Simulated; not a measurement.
# V_Ti (−4) in a 96-atom cell of TiO2 (Pbcn)

How does the lattice of TiO2 (Pbcn) respond to V_Ti at charge −4, and which states lie at the filling edge? The model is a cell of 96 host atoms with 1 Ti taken out.

Calculated with an electronic-structure code; plane-wave PAW DFT, r2SCAN; relaxation and single points of a defect supercell at fixed charge in a uniform background.

## Step 1: Set-up

The cell holds 95 atoms: 31 Ti and 64 O. Cell: a = 9.092 Å, b = 11.028 Å, c = 9.789 Å, α = 90.0°, β = 90.0°, γ = 90.0°. It derives from TiO2 (space group Pbcn). Nearest the centre at fractional (0.500, 0.412, 0.625): O67 at 1.87 Å, O17 at 1.87 Å, O19 at 1.95 Å, O54 at 1.95 Å, O47 at 2.10 Å, O93 at 2.10 Å, Ti87 at 3.12 Å, Ti75 at 3.12 Å. The cell carries charge −4.

The host's dielectric constants go in as inputs: (8.12, 6.56, 7.66) for the electrons alone, (96.87, 32.60, 88.34) with the ions, computed on the host (DFPT, PBEsol, on the r2SCAN cell), and a cell off the functional's own equilibrium shifts the ionic part.

The cell's shortest repeat is 9.1 Å.

## Step 2: Geometry, r2SCAN

Each atom starts 0.05 Å or so off its site in a random direction: a symmetric start keeps its symmetry, and would miss off-centre moves and Jahn–Teller distortions. Forces are taken at one point at (¼, ¼, ¼). The cell holds 4 electrons more than the neutral one, with a uniform background that keeps it neutral on the whole.

File qm4.relax/input.yaml:

```yaml
crystal:
  lattice:
    - [9.09218302, 0.0, 0.0]
    - [0.0, 11.02768453, 0.0]
    - [0.0, 0.0, 9.78927108]
  atoms:
    - { symbol: Ti, position: [0.25, 0.33790859, 0.375] }
    - { symbol: Ti, position: [0.0, 0.41209141, 0.125] }
[... 2 atom lines left out ...]
    - { symbol: O, position: [0.36443559, 0.30908112, 0.04041709] }
    - { symbol: O, position: [0.11443559, 0.44091888, 0.45958291] }
    - { symbol: O, position: [0.38556441, 0.44091888, 0.29041709] }
[... 1 atom line left out ...]
    - { symbol: O, position: [0.36443559, 0.19091888, 0.29041709] }
[... 2 atom lines left out ...]
    - { symbol: O, position: [0.13556441, 0.19091888, 0.45958291] }
    - { symbol: Ti, position: [0.25, 0.33790859, 0.875] }
    - { symbol: Ti, position: [0.0, 0.41209141, 0.625] }
    - { symbol: Ti, position: [0.25, 0.16209141, 0.625] }
[... 1 atom line left out ...]
    - { symbol: O, position: [0.36443559, 0.30908112, 0.54041709] }
[... 1 atom line left out ...]
    - { symbol: O, position: [0.38556441, 0.44091888, 0.79041709] }
    - { symbol: O, position: [0.13556441, 0.30908112, 0.70958291] }
    - { symbol: O, position: [0.36443559, 0.19091888, 0.79041709] }
[... 1 atom line left out ...]
    - { symbol: O, position: [0.38556441, 0.05908112, 0.54041709] }
[... 9 atom lines left out ...]
    - { symbol: O, position: [0.36443559, 0.69091888, 0.29041709] }
[... 1 atom line left out ...]
    - { symbol: O, position: [0.38556441, 0.55908112, 0.04041709] }
[... 3 atom lines left out ...]
    - { symbol: Ti, position: [0.25, 0.66209141, 0.625] }
[... 1 atom line left out ...]
    - { symbol: O, position: [0.36443559, 0.80908112, 0.54041709] }
[... 3 atom lines left out ...]
    - { symbol: O, position: [0.36443559, 0.69091888, 0.79041709] }
    - { symbol: O, position: [0.11443559, 0.55908112, 0.70958291] }
    - { symbol: O, position: [0.38556441, 0.55908112, 0.54041709] }
[... 1 atom line left out ...]
    - { symbol: Ti, position: [0.75, 0.33790859, 0.375] }
[... 2 atom lines left out ...]
    - { symbol: Ti, position: [0.5, 0.08790859, 0.375] }
[... 1 atom line left out ...]
    - { symbol: O, position: [0.61443559, 0.44091888, 0.45958291] }
[... 1 atom line left out ...]
    - { symbol: O, position: [0.63556441, 0.30908112, 0.20958291] }
[... 3 atom lines left out ...]
    - { symbol: O, position: [0.63556441, 0.19091888, 0.45958291] }
    - { symbol: Ti, position: [0.75, 0.33790859, 0.875] }
    - { symbol: Ti, position: [0.75, 0.16209141, 0.625] }
    - { symbol: Ti, position: [0.5, 0.08790859, 0.875] }
    - { symbol: O, position: [0.86443559, 0.30908112, 0.54041709] }
    - { symbol: O, position: [0.61443559, 0.44091888, 0.95958291] }
    - { symbol: O, position: [0.88556441, 0.44091888, 0.79041709] }
    - { symbol: O, position: [0.63556441, 0.30908112, 0.70958291] }
    - { symbol: O, position: [0.86443559, 0.19091888, 0.79041709] }
    - { symbol: O, position: [0.61443559, 0.05908112, 0.70958291] }
[... 1 atom line left out ...]
    - { symbol: O, position: [0.63556441, 0.19091888, 0.95958291] }
[... 3 atom lines left out ...]
    - { symbol: Ti, position: [0.5, 0.58790859, 0.375] }
[... 5 atom lines left out ...]
    - { symbol: O, position: [0.61443559, 0.55908112, 0.20958291] }
[... 1 atom line left out ...]
    - { symbol: O, position: [0.63556441, 0.69091888, 0.45958291] }
[... 2 atom lines left out ...]
    - { symbol: Ti, position: [0.75, 0.66209141, 0.625] }
    - { symbol: Ti, position: [0.5, 0.58790859, 0.875] }
[... 3 atom lines left out ...]
    - { symbol: O, position: [0.63556441, 0.80908112, 0.70958291] }
[... 1 atom line left out ...]
    - { symbol: O, position: [0.61443559, 0.55908112, 0.70958291] }
    - { symbol: O, position: [0.88556441, 0.55908112, 0.54041709] }
    - { symbol: O, position: [0.63556441, 0.69091888, 0.95958291] }
  host:
    repeats: [2, 2, 2]
    atoms:
      - { symbol: Ti, position: [0.5, 0.67581718, 0.75] }
      - { symbol: Ti, position: [0.0, 0.82418282, 0.25] }
      # ... 10 more atoms of the perfect host
total_charge: -4
basis:
  ecutwfc: 500
  xc_grid: 2
hamiltonian:
  xc: r2scan
  pseudopotentials: { kind: paw, paw: { folder: soft_1 } }
kpoints:
  mp_grid: { grid: [1, 1, 1], shift: [0.25, 0.25, 0.25] }
scf:
  occupations: { method: fixed }
  max_iter: 80
output:
  forces: true
  charged_corrections:
    epsilon: [8.12, 6.56, 7.66]
    static_epsilon: [96.87, 32.6, 88.34]
    defect_position: [0.5, 0.412091, 0.625]
relax:
  f_tol: 0.02
  max_steps: 80
  random_displacement: { amplitude: 0.05, seed: 2902 }
checkpoint:
  write: "../qm4.relax.run"
  compress: false
  write_wavefunctions: true
  write_every: 100000
```

Command:

```
$ dft run input.yaml --threads 32 --pin off --max-ram 56524MiB --backend cuda --events-out ev --progress --plain --runs-dir out --max-vram 78GiB
```

Numbers of over 12 decimals in the logs are rounded to 6 here.

The program printed:

```text
[... repeated set-up lines and file paths are left out, and long positions are rounded to six places ...]
Engine: dft, aarch64-unknown-linux-gnu
Pseudopotentials: kind: paw
Pseudopotential: Ti, paw, valence charge 12, recommended cutoff 500 eV (meta_gga), soft_1/Ti.paw
Pseudopotential: O, paw, valence charge 6, recommended cutoff 500 eV (meta_gga), soft_1/O.paw
Functional definition: r2SCAN
  parameter k0 = 0.174
  parameter k1 = 0.065
  parameter a1 = 4.9479
  exchange = r2scan_x(k0 = k0, k1 = k1, a1 = a1)
  correlation = r2scan_c
[...]
Crystal: 95 atoms, lattice volume = 981.528 Å³
Basis set: ecut = 500 eV, 24899 PW (Γ), exchange–correlation on 144×162×144 points (8 copies of the dense FFT grid, shifted against one another)
Bands: 475, of which v1, the nominal top of the filled ones, is band 380 counted from 1 (379 counted from 0)
Symmetry: 1 space group operations
k-points: 1
Non-local potential: Ti, projectors of the file, l = 0: 3, l = 1: 2, l = 2: 3, l = 3: 1
Non-local potential: O, projectors of the file, l = 0: 2, l = 1: 2, l = 2: 1
PAW form: soft (Blöchl's): semilocal exchange-correlation on the pseudo side does not see the compensation charge
PAW frozen core: Ti, regenerated for the run's functional (the file was generated under x = pbe(κ = 0.804, μ = 0.219515), c = pbe(β = 0.066725))
PAW frozen core: O, regenerated for the run's functional (the file was generated under x = pbe(κ = 0.804, μ = 0.219515), c = pbe(β = 0.066725))
PAW one-centre angular grid: Ti, 590 points (default); XC on 160 Gauss nodes
PAW one-centre angular grid: O, 302 points (default); XC on 160 Gauss nodes
Initial density: superposition of atomic densities (chi_scale 0.1, normalization cell, long waves kept (reshape's long-wave potential 0.49 eV rms))
Initial wavefunctions: pseudopotential atomic-orbital guess
[...]
Functional: x = r2scan, c = r2scan; τ floored in thin density (d = 2e-4 eV/Å³)
SCF iter   1: F=—  HF=-114117.761666 eV  |F-HF|=—  |Δ(HF+E_count)|=         —  Δρ=7.85e-2  dr2=6.08e1  dr2_τ=1.06e1  ethr=3.10e-3  ⟨swp⟩=3.0  Hψ=1292  notcnv=0  defer=86
preconditioner: auto → Resta (q_TF=auto, 2.614 Å⁻¹)  ε∞=7.1  [insulator: Δε(μ)=1.163 eV  Ē_g=10.847 eV  n_scr=282 (ndim 8)  ℏωp=26.8 eV  f_vac=0.000  ε∞_Penn≈7.1]
SCF iter   2: F=—  HF=-114119.479629 eV  |F-HF|=—  |Δ(HF+E_count)|=    1.72e0  Δρ=4.10e-2  dr2=9.71e0  dr2_τ=2.38e0  ethr=3.10e-3  ⟨swp⟩=2.0  Hψ=771  notcnv=0  defer=87
[...]
SCF iter  12: F=-114121.312210 eV  HF=-114121.312211 eV  |F-HF|=1.82e-7  |Δ(HF+E_count)|=   1.54e-6  Δρ=1.56e-5  dr2=2.00e-6  dr2_τ=2.16e-7  ethr=1.32e-9  ⟨swp⟩=4.0  Hψ=1163  notcnv=0
SCF 1 converged in 12 iterations: F = -114121.312210 eV  dr2 = 2.00e-6
  greatest PAW one-centre occupation: 1.000 electrons in one spin orbital (limit 2), on the Ti atom at site 48 (counted from 0), in its partial waves of l = 1
relax step   1: F+E_penalty+E_count = -114121.31221044 eV  Δ(F+E_penalty+E_count) = +0.000e0 eV  max|allowed force component| = 4.892e0 eV/Å  Δτ_max = 0.0000 Å  (12 SCF iters, dr2 threshold 1.00e-5 eV, accepted)
[... the SCF cycles and remarks between the steps are left out from here to the last step ...]
relax step   2: F+E_penalty+E_count = -114126.38935105 eV  Δ(F+E_penalty+E_count) = -5.077e0 eV  max|allowed force component| = 2.010e0 eV/Å  Δτ_max = 0.1936 Å  (8 SCF iters, dr2 threshold 1.00e-4 eV, accepted)
relax step   3: F+E_penalty+E_count = -114127.30575710 eV  Δ(F+E_penalty+E_count) = -9.164e-1 eV  max|allowed force component| = 1.040e0 eV/Å  Δτ_max = 0.1190 Å  (7 SCF iters, dr2 threshold 1.00e-4 eV, accepted)
relax step   4: F+E_penalty+E_count = -114127.24762442 eV  Δ(F+E_penalty+E_count) = +5.813e-2 eV  max|allowed force component| = 7.424e-1 eV/Å  Δτ_max = 0.2000 Å  (7 SCF iters, dr2 threshold 1.00e-4 eV, rejected (line search))
relax step   5: F+E_penalty+E_count = -114127.54160380 eV  Δ(F+E_penalty+E_count) = -2.358e-1 eV  max|allowed force component| = 1.375e-1 eV/Å  Δτ_max = 0.0830 Å  (11 SCF iters, accepted)
relax step   6: F+E_penalty+E_count = -114127.55847437 eV  Δ(F+E_penalty+E_count) = -1.687e-2 eV  max|allowed force component| = 4.455e-2 eV/Å  Δτ_max = 0.0250 Å  (7 SCF iters, dr2 threshold 1.18e-6 eV, accepted)
[...]
SCF 7 converged in 7 iterations: F = -114127.560022 eV  dr2 = 4.40e-8
relax step   7: F+E_penalty+E_count = -114127.56002210 eV  Δ(F+E_penalty+E_count) = -1.548e-3 eV  max|allowed force component| = 1.141e-2 eV/Å  Δτ_max = 0.0078 Å  (7 SCF iters, accepted)
[...]
SCF 8 converged in 2 iterations: F = -114127.560022 eV  dr2 = 1.46e-8
[...]
SCF converged after 2 iterations
[...]
- { symbol: Ti, position: [0.000260, 0.918295, 0.624802] }
    - { symbol: Ti, position: [0.248581, 0.663301, 0.624964] }
    - { symbol: Ti, position: [0.001130, 0.587004, 0.878413] }
    - { symbol: O, position: [0.363737, 0.812218, 0.540616] }
    - { symbol: O, position: [0.115649, 0.938703, 0.959672] }
    - { symbol: O, position: [0.385479, 0.940799, 0.791100] }
    - { symbol: O, position: [0.135514, 0.811654, 0.709443] }
    - { symbol: O, position: [0.364265, 0.692929, 0.789635] }
    - { symbol: O, position: [0.113186, 0.560078, 0.709941] }
    - { symbol: O, position: [0.376658, 0.568708, 0.535429] }
    - { symbol: O, position: [0.136682, 0.690564, 0.959358] }
    - { symbol: Ti, position: [0.746747, 0.339088, 0.376980] }
    - { symbol: Ti, position: [0.500228, 0.414331, 0.124984] }
    - { symbol: Ti, position: [0.755014, 0.163189, 0.123392] }
    - { symbol: Ti, position: [0.501962, 0.088002, 0.373557] }
    - { symbol: O, position: [0.865209, 0.306883, 0.042461] }
    - { symbol: O, position: [0.625018, 0.447710, 0.443613] }
    - { symbol: O, position: [0.888057, 0.440451, 0.289427] }
    - { symbol: O, position: [0.635203, 0.309723, 0.208099] }
    - { symbol: O, position: [0.865184, 0.187873, 0.288747] }
    - { symbol: O, position: [0.614965, 0.059302, 0.209345] }
    - { symbol: O, position: [0.885878, 0.057857, 0.040993] }
    - { symbol: O, position: [0.635914, 0.191122, 0.458118] }
    - { symbol: Ti, position: [0.746834, 0.336268, 0.868777] }
    - { symbol: Ti, position: [0.741218, 0.173464, 0.632449] }
    - { symbol: Ti, position: [0.498670, 0.087991, 0.876117] }
    - { symbol: O, position: [0.866135, 0.310103, 0.540375] }
    - { symbol: O, position: [0.614464, 0.440529, 0.959361] }
    - { symbol: O, position: [0.886069, 0.441377, 0.789653] }
    - { symbol: O, position: [0.645876, 0.300302, 0.715985] }
    - { symbol: O, position: [0.868814, 0.188970, 0.792996] }
    - { symbol: O, position: [0.613180, 0.058054, 0.709870] }
    - { symbol: O, position: [0.886477, 0.059503, 0.540935] }
    - { symbol: O, position: [0.634926, 0.189058, 0.961011] }
    - { symbol: Ti, position: [0.750383, 0.834413, 0.376007] }
    - { symbol: Ti, position: [0.500179, 0.913493, 0.124792] }
    - { symbol: Ti, position: [0.742042, 0.661290, 0.120988] }
    - { symbol: Ti, position: [0.502212, 0.575263, 0.390179] }
    - { symbol: O, position: [0.865377, 0.810195, 0.040408] }
    - { symbol: O, position: [0.614839, 0.940760, 0.458428] }
    - { symbol: O, position: [0.884643, 0.938763, 0.289936] }
    - { symbol: O, position: [0.635293, 0.810053, 0.208712] }
    - { symbol: O, position: [0.863706, 0.690619, 0.290491] }
    - { symbol: O, position: [0.612931, 0.561522, 0.205639] }
    - { symbol: O, position: [0.885003, 0.558852, 0.040230] }
    - { symbol: O, position: [0.636094, 0.692867, 0.460303] }
    - { symbol: Ti, position: [0.749368, 0.834254, 0.876290] }
    - { symbol: Ti, position: [0.500390, 0.914156, 0.624803] }
    - { symbol: Ti, position: [0.751859, 0.663197, 0.624800] }
    - { symbol: Ti, position: [0.498168, 0.575081, 0.859620] }
    - { symbol: O, position: [0.865016, 0.811730, 0.540112] }
    - { symbol: O, position: [0.614408, 0.940817, 0.959446] }
    - { symbol: O, position: [0.885974, 0.939914, 0.791450] }
    - { symbol: O, position: [0.636917, 0.812220, 0.708982] }
    - { symbol: O, position: [0.868256, 0.692833, 0.791377] }
    - { symbol: O, position: [0.623797, 0.568693, 0.714365] }
    - { symbol: O, position: [0.887495, 0.560160, 0.539841] }
    - { symbol: O, position: [0.636463, 0.691542, 0.958539] }
```

Run time: 8.1 s. Hardware: 1 × NVIDIA GB200 with 32 threads of Arm Neoverse V2, shared host; peak memory 2 GiB; 27 s of CPU time.

Relaxation path:

| step | energy less that of the first step (eV) | largest force component (eV/Å) |
| --- | --- | --- |
| 1 | 0.0000 | 4.8918 |
| 2 | -5.0771 | 2.0105 |
| 3 | -5.9935 | 1.0402 |
| 4 | -5.9354 | 0.7424 |
| 5 | -6.2294 | 0.1375 |
| 6 | -6.2463 | 0.0446 |
| 7 | -6.2478 | 0.0114 |

Relaxation step 4 was tried and not accepted.

The atoms that moved most (Å, from the sites as typed, ahead of the random displacement, the mean shift of all atoms taken out):

| atom | dx | dy | dz | length |
| --- | --- | --- | --- | --- |
| Ti87 | -0.019 | -0.143 | -0.149 | 0.207 |
| Ti75 | 0.018 | -0.141 | 0.150 | 0.207 |
| O54 | 0.094 | 0.074 | -0.155 | 0.195 |
| O19 | -0.096 | 0.074 | 0.152 | 0.195 |
| Ti62 | -0.082 | 0.124 | 0.074 | 0.166 |
| Ti15 | 0.082 | 0.122 | -0.073 | 0.164 |
| O17 | -0.092 | -0.098 | -0.064 | 0.149 |
| O67 | 0.092 | -0.098 | 0.064 | 0.149 |

The largest force component ends at 0.0114 eV/Å, within the tolerance of 0.02 eV/Å. The energy fell by 6.25 eV, counted from the randomly displaced start.

Neighbours of the ideal centre at the end:

| atom | distance (Å) |
| --- | --- |
| O17 | 2.017 |
| O67 | 2.018 |
| O19 | 2.139 |
| O54 | 2.145 |
| O47 | 2.238 |
| O93 | 2.239 |
| Ti87 | 2.917 |
| Ti75 | 2.919 |

(Part 1 of 2 ends here.)

[Logs are printed without paths, hosts, clocks, repeated set-up lines and the standing remarks that a program may print on its own settings, such as how far it seeks lower states.]

[Hosts, paths, dates, database ids (printed as entryN), source tags and the programs' standing remarks are cut or masked in the printed files.]

[A defect's name tells the site on which it was built; relaxed atoms can leave that site.]

[For some hosts the program warned that the k-mesh of the response run may be too coarse for force constants and the static dielectric constant; such warnings are not shown here.]
